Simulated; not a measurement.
Planning a run of the program on CaH2O2 (Portlandite). The input:

```yaml
crystal:
  lattice:
    - [3.589, 0.0, 0.0]
    - [-1.7945, 3.1081651742, 0.0]
    - [0.0, 0.0, 4.911]
  atoms:
    - { symbol: Ca, position: [0.0, 0.0, 0.0] }
    - { symbol: H, position: [0.3333333333, 0.6666666667, 0.5697504016] }
    - { symbol: H, position: [0.6666666667, 0.3333333333, 0.4302495984] }
    - { symbol: O, position: [0.3333333333, 0.6666666667, 0.7682643583] }
    - { symbol: O, position: [0.6666666667, 0.3333333333, 0.2317356417] }
kpoints:
  mp_grid: { grid: [6, 6, 4] }
hamiltonian:
  xc: pbesol
scf:
  occupations: { method: fixed }
gw:
  n_empty_bands: 163
  ecut_chi: 120
  qp_bands: [v2, c2]
  qp_kpoints: band_edges
  screening: { model: godby_needs }
```

```sh
dft run input.yaml --threads 3 --pin off --max-ram 92160MiB --backend cuda --events-out ev --progress --plain --runs-dir out --devices 1 --max-vram 13GiB
```

**Question.** Estimate wall time and host memory on 1 × NVIDIA H100 80GB HBM3 (shared by 6 runs) with 3 threads of AMD EPYC 7R13 (Zen 3), shared host.

It took 33 s; on shared hardware allow 16 s to 65 s. Peak host memory was 1.4 GiB. The sizes that set the cost: 1055 plane waves a state, 24 irreducible k points, 175 bands summed, 183 plane waves in the screening and 7 SCF cycles.

The screening grows as filled bands × empty bands × pairs of k points, times the square of the screening basis for the matrix.

[Paths, hosts, dates, memory and timing lines, banners, echoed tables and standing remarks are left out of the program output.]

[Logs are printed without paths, hosts, clocks, repeated set-up lines and the standing remarks that a program may print on its own settings, such as how far it seeks lower states.]

[Runs of the session that timed out or met a known fault of the program may be left out.]

[Cells called generated may have been cut or substituted from an entry of the Crystallography Open Database or the Materials Project.]

[Hosts, paths, dates, database ids (printed as entryN), source tags and the programs' standing remarks are cut or masked in the printed files.]
